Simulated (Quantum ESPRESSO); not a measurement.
## Collinear magnetic orders of MnPd with Quantum ESPRESSO

Aim: find out which collinear order of MnPd costs least.

Main program and level: Quantum ESPRESSO 7.5; LDA; plane waves with GBRV 1.5 LDA potentials, no spin-orbit coupling.

## Step 1: Set-up

The structure is cubic, space group Pm-3m (No. 221). Conventional cell: a = 3.110 Å, b = 3.110 Å, c = 3.110 Å, α = 90.00°, β = 90.00°, γ = 90.00°. Mn has 8 Pd at 2.69 Å nearest. Nearest to Pd lie 8 Mn at 2.69 Å. Farther neighbours are not listed.

Structure file:

```cif
data_structure
_symmetry_space_group_name_H-M 'Pm-3m'
_symmetry_Int_Tables_number 221
_cell_length_a 3.1101
_cell_length_b 3.1101
_cell_length_c 3.1101
_cell_angle_alpha 90.000
_cell_angle_beta 90.000
_cell_angle_gamma 90.000
_cell_volume 30.08
loop_
_atom_site_label
_atom_site_type_symbol
_atom_site_symmetry_multiplicity
_atom_site_Wyckoff_symbol
_atom_site_fract_x
_atom_site_fract_y
_atom_site_fract_z
_atom_site_occupancy
Mn1 Mn 1 a 0.00000 0.00000 0.00000 1
Pd1 Pd 1 b 0.50000 0.50000 0.50000 1
```

The cell comes from Materials Project 2023-11-01, a database of computed structures, and need not be the stable phase.

## Step 2: Start 1: ferro +

The signs are those of the starting moments on the seeded atoms, the atoms that are given a moment.

File pw.in:

```
&CONTROL
  calculation = 'scf'
  prefix = 'pwscf'
  outdir = './tmp'
  pseudo_dir = './pseudo'
  disk_io = 'nowf'
/
&SYSTEM
  ibrav = 0
  nat = 2
  ntyp = 2
  ecutwfc = 40
  ecutrho = 280
  nbnd = 24
  occupations = 'smearing'
  smearing = 'fd'
  degauss = 0.00999582
  nspin = 2
  starting_magnetization(1) = 0.2333
  starting_magnetization(2) = 0
/
&ELECTRONS
  conv_thr = 4d-09
  electron_maxstep = 150
  mixing_beta = 0.3
  diagonalization = 'paro'
/
ATOMIC_SPECIES
Mn     54.9380 mn_lda_v1.5.uspp.F.UPF
Pd    106.4200 pd_lda_v1.4.uspp.F.UPF
CELL_PARAMETERS bohr
   5.8772846145    0.0000000000    0.0000000000
   0.0000000000    5.8772846145    0.0000000000
   0.0000000000    0.0000000000    5.8772846145
ATOMIC_POSITIONS crystal
Mn      0.0000000000    0.0000000000    0.0000000000
Pd      0.5000000000    0.5000000000    0.5000000000
K_POINTS automatic
12 12 12 0 0 0
```

Launch:

```sh
$ OMP_NUM_THREADS=1 mpirun -n 2 pw.x -nk 2 -in pw.in > pw.out
```

The program printed:

```text
Program PWSCF v.7.5 starts

     Message from routine setup:
     using ibrav=0 with symmetry is DISCOURAGED, use correct ibrav instead

     K-points division:     npool     =       2
     Subspace diagonalization in iterative solution of the eigenvalue problem:

     G-vector sticks info
     --------------------
     sticks:   dense  smooth     PW     G-vecs:    dense   smooth      PW
     Sum         769     437    145                15967     6931    1309

     Using Slab Decomposition

     bravais-lattice index     =            0
     lattice parameter (alat)  =       5.8773  a.u.
     unit-cell volume          =     203.0160 (a.u.)^3
     number of atoms/cell      =            2
     number of atomic types    =            2
     number of electrons       =        31.00
     number of Kohn-Sham states=           24
     kinetic-energy cutoff     =      40.0000  Ry
     charge density cutoff     =     280.0000  Ry
     scf convergence threshold =      4.0E-09
     mixing beta               =       0.3000
     number of iterations used =            8  plain     mixing
     Exchange-correlation=  SLA  PZ   NOGX NOGC
                           (   1   1   0   0   0   0   0)

     celldm(1)=   5.877285  celldm(2)=   0.000000  celldm(3)=   0.000000
     celldm(4)=   0.000000  celldm(5)=   0.000000  celldm(6)=   0.000000

     crystal axes: (cart. coord. in units of alat)
               a(1) = (   1.000000   0.000000   0.000000 )
               a(2) = (   0.000000   1.000000   0.000000 )
               a(3) = (   0.000000   0.000000   1.000000 )

     reciprocal axes: (cart. coord. in units 2 pi/alat)
               b(1) = (  1.000000  0.000000  0.000000 )
               b(2) = (  0.000000  1.000000  0.000000 )
               b(3) = (  0.000000  0.000000  1.000000 )

     PseudoPot. # 1 for Mn read from file:
     mn_lda_v1.5.uspp.F.UPF
     Pseudo is Ultrasoft + core correction, Zval = 15.0
     Generated by new atomic code, or converted to UPF format
     Using radial grid of  859 points,  6 beta functions with:
                l(1) =   0
                l(2) =   0
                l(3) =   1
                l(4) =   1
                l(5) =   2
                l(6) =   2
     Q(r) pseudized with  8 coefficients,  rinner =    0.950   0.950   0.950
                                                       0.950   0.950

     PseudoPot. # 2 for Pd read from file:
     pd_lda_v1.4.uspp.F.UPF
     Pseudo is Ultrasoft + core correction, Zval = 16.0
     Generated by new atomic code, or converted to UPF format
     Using radial grid of  887 points,  6 beta functions with:
                l(1) =   0
                l(2) =   0
                l(3) =   1
                l(4) =   1
                l(5) =   2
                l(6) =   2
     Q(r) pseudized with  8 coefficients,  rinner =    1.130   1.130   1.130
                                                       1.130   1.130

     atomic species   valence    mass     pseudopotential
     Mn               15.00    54.93800     Mn( 1.00)
     Pd               16.00   106.42000     Pd( 1.00)

     Starting magnetic structure
     atomic species   magnetization
     Mn              0.233
     Pd              0.000

     48 Sym. Ops., with inversion, found

   Cartesian axes

     site n.     atom                  positions (alat units)
         1        Mn     tau(   1) = (   0.0000000   0.0000000   0.0000000  )
         2        Pd     tau(   2) = (   0.5000000   0.5000000   0.5000000  )

     number of k points=    84  Fermi-Dirac smearing, width (Ry)=  0.0100
                       cart. coord. in units 2pi/alat
        k(    1) = (   0.0000000   0.0000000   0.0000000), wk =   0.0005787
        k(    2) = (   0.0000000   0.0000000   0.0833333), wk =   0.0034722
        k(    3) = (   0.0000000   0.0000000   0.1666667), wk =   0.0034722
        k(    4) = (   0.0000000   0.0000000   0.2500000), wk =   0.0034722
        k(    5) = (   0.0000000   0.0000000   0.3333333), wk =   0.0034722
        [... 79 further k-points ...]

     Dense  grid:    15967 G-vectors     FFT dimensions: (  32,  32,  32)

     Smooth grid:     6931 G-vectors     FFT dimensions: (  24,  24,  24)

     Check: negative core charge=   -0.000035
     Generating pointlists ...
     new r_m :   0.3572 (alat units)  2.0996 (a.u.) for type    1
     new r_m :   0.3572 (alat units)  2.0996 (a.u.) for type    2

     Initial potential from superposition of free atoms

     starting charge      29.9999, renormalised to      31.0000

     negative rho (up, down):  3.872E-02 3.881E-02
     Starting wfcs are   25 randomized atomic wfcs

     Self-consistent Calculation

     iteration #  1     ecut=    40.00 Ry     beta= 0.30
     ParO style diagonalization
     ethr =  1.00E-02,  avg # of iterations =  5.5

     negative rho (up, down):  3.846E-02 3.835E-02

     total energy              =    -408.89500282 Ry
     estimated scf accuracy    <       4.19080329 Ry

     total magnetization       =     3.17 Bohr mag/cell
     absolute magnetization    =     3.18 Bohr mag/cell

     iteration #  2     ecut=    40.00 Ry     beta= 0.30
     ParO style diagonalization
     ethr =  1.00E-02,  avg # of iterations =  3.5

     negative rho (up, down):  3.899E-02 3.888E-02

     total energy              =    -409.45471963 Ry
     estimated scf accuracy    <       3.90198220 Ry

     total magnetization       =     2.50 Bohr mag/cell
     absolute magnetization    =     2.53 Bohr mag/cell

     iteration #  3     ecut=    40.00 Ry     beta= 0.30
     ParO style diagonalization
     ethr =  1.00E-02,  avg # of iterations =  3.2

     negative rho (up, down):  3.914E-02 3.889E-02

     total energy              =    -409.95177364 Ry
     estimated scf accuracy    <       0.13137855 Ry

     total magnetization       =     4.11 Bohr mag/cell
     absolute magnetization    =     4.12 Bohr mag/cell

     [... further iterations left out ...]

     iteration # 10     ecut=    40.00 Ry     beta= 0.30
     ParO style diagonalization
     ethr =  3.17E-08,  avg # of iterations =  3.4

     negative rho (up, down):  3.977E-02 3.927E-02

     total energy              =    -409.97640615 Ry
     estimated scf accuracy    <       0.00000140 Ry

     total magnetization       =     4.39 Bohr mag/cell
     absolute magnetization    =     4.42 Bohr mag/cell

     iteration # 11     ecut=    40.00 Ry     beta= 0.30
     ParO style diagonalization
     ethr =  4.53E-09,  avg # of iterations =  3.1

     negative rho (up, down):  3.977E-02 3.927E-02

     total energy              =    -409.97640647 Ry
     estimated scf accuracy    <       0.00000021 Ry

     total magnetization       =     4.39 Bohr mag/cell
     absolute magnetization    =     4.42 Bohr mag/cell

     iteration # 12     ecut=    40.00 Ry     beta= 0.30
     ParO style diagonalization
     ethr =  6.83E-10,  avg # of iterations =  2.4

     negative rho (up, down):  3.977E-02 3.927E-02

     total energy              =    -409.97640648 Ry
     estimated scf accuracy    <       0.00000001 Ry

     total magnetization       =     4.39 Bohr mag/cell
     absolute magnetization    =     4.42 Bohr mag/cell

     iteration # 13     ecut=    40.00 Ry     beta= 0.30
     ParO style diagonalization
     ethr =  4.57E-11,  avg # of iterations =  2.8

     negative rho (up, down):  3.977E-02 3.927E-02

     Magnetic moment per site  (integrated on atomic sphere of radius R)
     atom   1 (R=0.357)  charge= 13.5110  magn=  3.8454
     atom   2 (R=0.357)  charge= 14.3230  magn=  0.3745

     End of self-consistent calculation

     Number of k-points >= 100: set verbosity='high' to print the bands.

     the Fermi energy is    16.2752 ev

!    total energy              =    -409.97640649 Ry
     estimated scf accuracy    <          5.9E-10 Ry
     smearing contrib. (-TS)   =      -0.00542591 Ry
     internal energy E=F+TS    =    -409.97098057 Ry

     The total energy is F=E-TS. E is the sum of the following terms:
     one-electron contribution =    -148.57611379 Ry
     hartree contribution      =      93.73559484 Ry
     xc contribution           =     -57.43016837 Ry
     ewald contribution        =    -297.70029325 Ry

     total magnetization       =     4.39 Bohr mag/cell
     absolute magnetization    =     4.42 Bohr mag/cell

     convergence has been achieved in  13 iterations

=------------------------------------------------------------------------------=
   JOB DONE.
=------------------------------------------------------------------------------=
```

It took 41 s on 2 MPI ranks of Arm Neoverse V2, shared host; peak memory 0.21 GiB; 82 s of CPU time.

Spin moment in the atom's sphere by atom:

```
atom  spin moment in the atom's sphere (μB)
 Mn1                                   3.85
 Pd2                                   0.37
```

Numbers from this step:

```
smearing term TS       : 0.07382 eV
magnetization          : 4.39 μB
absolute magnetization : 4.423 μB
final state            : ferromagnetic
```

## Step 3: Start 2: antiferro q=(0,0,1/2) +−

This order needs a doubled cell of 4 atoms. The wavevector q is in fractions of the reciprocal vectors of the crystal's primitive cell, as the cells of these inputs are built from it; moments change sign between cells as cos(2π q·R).

File pw.in:

```
&CONTROL
  calculation = 'scf'
  prefix = 'pwscf'
  outdir = './tmp'
  pseudo_dir = './pseudo'
  disk_io = 'nowf'
/
&SYSTEM
  ibrav = 0
  nat = 4
  ntyp = 3
  ecutwfc = 40
  ecutrho = 280
  nbnd = 41
  occupations = 'smearing'
  smearing = 'fd'
  degauss = 0.00999582
  nspin = 2
  starting_magnetization(1) = 0.2333
  starting_magnetization(2) = -0.2333
  starting_magnetization(3) = 0
/
&ELECTRONS
  conv_thr = 8d-09
  electron_maxstep = 150
  mixing_beta = 0.3
  diagonalization = 'paro'
/
ATOMIC_SPECIES
Mn1    54.9380 mn_lda_v1.5.uspp.F.UPF
Mn2    54.9380 mn_lda_v1.5.uspp.F.UPF
Pd    106.4200 pd_lda_v1.4.uspp.F.UPF
CELL_PARAMETERS bohr
   5.8772846145    0.0000000000    0.0000000000
   0.0000000000    5.8772846145    0.0000000000
   0.0000000000    0.0000000000   11.7545692291
ATOMIC_POSITIONS crystal
Mn1     0.0000000000    0.0000000000    0.0000000000
Mn2     0.0000000000    0.0000000000    0.5000000000
Pd      0.5000000000    0.5000000000    0.2500000000
Pd      0.5000000000    0.5000000000    0.7500000000
K_POINTS automatic
12 12 6 0 0 0
```

The program printed:

```text
[banner, memory and clock lines left out]
Program PWSCF v.7.5 starts

     Message from routine setup:
     using ibrav=0 with symmetry is DISCOURAGED, use correct ibrav instead

     bravais-lattice index     =            0
     lattice parameter (alat)  =       5.8773  a.u.
     unit-cell volume          =     406.0319 (a.u.)^3
     number of atoms/cell      =            4
     number of atomic types    =            3
     number of electrons       =        62.00
     number of Kohn-Sham states=           41
     kinetic-energy cutoff     =      40.0000  Ry
     charge density cutoff     =     280.0000  Ry
     scf convergence threshold =      8.0E-09
     mixing beta               =       0.3000
     number of iterations used =            8  plain     mixing
     Exchange-correlation=  SLA  PZ   NOGX NOGC
                           (   1   1   0   0   0   0   0)

     celldm(1)=   5.877285  celldm(2)=   0.000000  celldm(3)=   0.000000
     celldm(4)=   0.000000  celldm(5)=   0.000000  celldm(6)=   0.000000

     crystal axes: (cart. coord. in units of alat)
               a(1) = (   1.000000   0.000000   0.000000 )
               a(2) = (   0.000000   1.000000   0.000000 )
               a(3) = (   0.000000   0.000000   2.000000 )

     reciprocal axes: (cart. coord. in units 2 pi/alat)
               b(1) = (  1.000000  0.000000  0.000000 )
               b(2) = (  0.000000  1.000000  0.000000 )
               b(3) = (  0.000000  0.000000  0.500000 )

     PseudoPot. # 1 for Mn read from file:
     mn_lda_v1.5.uspp.F.UPF
     Pseudo is Ultrasoft + core correction, Zval = 15.0

     PseudoPot. # 2 for Mn read from file:
     mn_lda_v1.5.uspp.F.UPF
     Pseudo is Ultrasoft + core correction, Zval = 15.0

     PseudoPot. # 3 for Pd read from file:
     pd_lda_v1.4.uspp.F.UPF
     Pseudo is Ultrasoft + core correction, Zval = 16.0

     atomic species   valence    mass     pseudopotential
     Mn1              15.00    54.93800     Mn( 1.00)
     Mn2              15.00    54.93800     Mn( 1.00)
     Pd               16.00   106.42000     Pd( 1.00)

     Starting magnetic structure
     atomic species   magnetization
     Mn1             0.233
     Mn2            -0.233
     Pd              0.000

     16 Sym. Ops., with inversion, found

   Cartesian axes

     site n.     atom                  positions (alat units)
         1        Mn1    tau(   1) = (   0.0000000   0.0000000   0.0000000  )
         2        Mn2    tau(   2) = (   0.0000000   0.0000000   1.0000000  )
         3        Pd     tau(   3) = (   0.5000000   0.5000000   0.5000000  )
         4        Pd     tau(   4) = (   0.5000000   0.5000000   1.5000000  )

     number of k points=   112  Fermi-Dirac smearing, width (Ry)=  0.0100

     Number of k-points >= 100: set verbosity='high' to print them.

     Dense  grid:    31991 G-vectors     FFT dimensions: (  32,  32,  64)

     Smooth grid:    13851 G-vectors     FFT dimensions: (  24,  24,  48)

     Check: negative core charge=   -0.000035
     Generating pointlists ...
     new r_m :   0.3572 (alat units)  2.0996 (a.u.) for type    1
     new r_m :   0.3572 (alat units)  2.0996 (a.u.) for type    2
     new r_m :   0.3572 (alat units)  2.0996 (a.u.) for type    3

     Initial potential from superposition of free atoms

     starting charge      59.9999, renormalised to      62.0000

     negative rho (up, down):  7.753E-02 7.753E-02
     Starting wfcs are   50 randomized atomic wfcs

     Self-consistent Calculation

     iteration #  1     ecut=    40.00 Ry     beta= 0.30
     ParO style diagonalization
     ethr =  1.00E-02,  avg # of iterations =  4.8

     negative rho (up, down):  7.682E-02 7.682E-02

     total energy              =    -817.86201317 Ry
     estimated scf accuracy    <       8.23378115 Ry

     total magnetization       =     0.00 Bohr mag/cell
     absolute magnetization    =     5.83 Bohr mag/cell

     iteration #  2     ecut=    40.00 Ry     beta= 0.30
     ParO style diagonalization
     ethr =  1.00E-02,  avg # of iterations =  3.9

     negative rho (up, down):  7.787E-02 7.787E-02

     total energy              =    -818.95718600 Ry
     estimated scf accuracy    <       7.47870550 Ry

     total magnetization       =     0.00 Bohr mag/cell
     absolute magnetization    =     5.27 Bohr mag/cell

     [... further iterations left out ...]

     iteration # 12     ecut=    40.00 Ry     beta= 0.30
     ParO style diagonalization
     ethr =  6.63E-09,  avg # of iterations =  3.3

     negative rho (up, down):  7.902E-02 7.902E-02

     total energy              =    -819.95688454 Ry
     estimated scf accuracy    <       0.00000018 Ry

     total magnetization       =    -0.00 Bohr mag/cell
     absolute magnetization    =     8.12 Bohr mag/cell

     iteration # 13     ecut=    40.00 Ry     beta= 0.30
     ParO style diagonalization
     ethr =  2.90E-10,  avg # of iterations =  3.5

     negative rho (up, down):  7.902E-02 7.902E-02

     Magnetic moment per site  (integrated on atomic sphere of radius R)
     atom   1 (R=0.357)  charge= 13.5138  magn=  3.7956
     atom   2 (R=0.357)  charge= 13.5138  magn= -3.7956
     atom   3 (R=0.357)  charge= 14.3219  magn= -0.0000
     atom   4 (R=0.357)  charge= 14.3219  magn= -0.0000

     End of self-consistent calculation

     Number of k-points >= 100: set verbosity='high' to print the bands.

     the Fermi energy is    16.1890 ev

!    total energy              =    -819.95688455 Ry
     estimated scf accuracy    <          3.5E-09 Ry
     smearing contrib. (-TS)   =      -0.01090938 Ry
     internal energy E=F+TS    =    -819.94597517 Ry

     The total energy is F=E-TS. E is the sum of the following terms:
     one-electron contribution =    -297.15116118 Ry
     hartree contribution      =     187.44307064 Ry
     xc contribution           =    -114.83729813 Ry
     ewald contribution        =    -595.40058650 Ry

     total magnetization       =     0.00 Bohr mag/cell
     absolute magnetization    =     8.12 Bohr mag/cell

     convergence has been achieved in  13 iterations
```

The job ended after 4.2 min (2 MPI ranks; peak memory 0.48 GiB; 8.3 min of CPU time).

Spin moment in the atom's sphere by atom:

```
atom  spin moment in the atom's sphere (μB)
 Mn1                                   3.80
 Mn2                                  -3.80
 Pd3                                   0.00
 Pd4                                   0.00
```

This step gave:

* smearing term TS: 0.1484 eV
* magnetization: 0 μB
* absolute magnetization: 8.122 μB
* final state: antiferromagnetic

## Step 4: Run 3, typed as antiferro q=(0,1/2,1/2) +−

The cell is doubled to 4 atoms to hold this order.

pw.in: that of step 3 with these lines changed.

```diff
@@ -34,10 +34,10 @@
    5.8772846145    0.0000000000    0.0000000000
-   0.0000000000    5.8772846145    0.0000000000
-   0.0000000000    0.0000000000   11.7545692291
+   0.0000000000   11.7545692291    0.0000000000
+   0.0000000000    5.8772846145    5.8772846145
 ATOMIC_POSITIONS crystal
 Mn1     0.0000000000    0.0000000000    0.0000000000
-Mn2     0.0000000000    0.0000000000    0.5000000000
-Pd      0.5000000000    0.5000000000    0.2500000000
-Pd      0.5000000000    0.5000000000    0.7500000000
+Mn2     0.0000000000    0.5000000000    0.0000000000
+Pd      0.5000000000    0.0000000000    0.5000000000
+Pd      0.5000000000    0.5000000000    0.5000000000
 K_POINTS automatic
-12 12 6 0 0 0
+12 6 12 0 0 0
```

The program printed:

```text
     [... lines left out ...]
Program PWSCF v.7.5 starts
     [... lines left out ...]
     number of atoms/cell      =            4
     [... lines left out ...]
     number of electrons       =        62.00
     number of Kohn-Sham states=           41
     kinetic-energy cutoff     =      40.0000  Ry
     charge density cutoff     =     280.0000  Ry
     scf convergence threshold =      8.0E-09
     [... lines left out ...]
     16 Sym. Ops., with inversion, found
     [... lines left out ...]
     number of k points=   112  Fermi-Dirac smearing, width (Ry)=  0.0100
     [... lines left out ...]
     iteration # 13     ecut=    40.00 Ry     beta= 0.30
     [... lines left out ...]
     Magnetic moment per site  (integrated on atomic sphere of radius R)
     atom   1 (R=0.357)  charge= 13.4999  magn=  3.8134
     atom   2 (R=0.357)  charge= 13.4999  magn= -3.8134
     atom   3 (R=0.357)  charge= 14.3243  magn=  0.0000
     atom   4 (R=0.357)  charge= 14.3243  magn= -0.0000
     [... lines left out ...]
     the Fermi energy is    16.3339 ev
!    total energy              =    -819.95881198 Ry
     estimated scf accuracy    <          2.1E-09 Ry
     smearing contrib. (-TS)   =      -0.01023636 Ry
     [... lines left out ...]
     total magnetization       =    -0.00 Bohr mag/cell
     absolute magnetization    =     8.19 Bohr mag/cell
     convergence has been achieved in  13 iterations
```

Run time: 5 min. Hardware: 2 MPI ranks; peak memory 0.48 GiB; 10 min of CPU time.

Spin moment in the atom's sphere by atom:

```
atom  spin moment in the atom's sphere (μB)
 Mn1                                   3.81
 Mn2                                  -3.81
 Pd3                                   0.00
 Pd4                                   0.00
```

Read from the output:

```
smearing term TS       : 0.1393 eV
magnetization          : 0 μB
absolute magnetization : 8.191 μB
final state            : antiferromagnetic
```

(Part 1 of 2 ends here.)

[Logs and program files are shortened in this print: banners, set-up blocks, solver, clock and traceback lines can be left out without a mark of their own.]

[Logs are printed without paths, hosts, clocks, repeated set-up lines and the standing remarks that a program may print on its own settings, such as how far it seeks lower states.]

[Hosts, paths, dates, database ids (printed as entryN), source tags and the programs' standing remarks are cut or masked in the printed files.]

[Where a cell is said to come from a database of computed structures, the database is the Materials Project.]
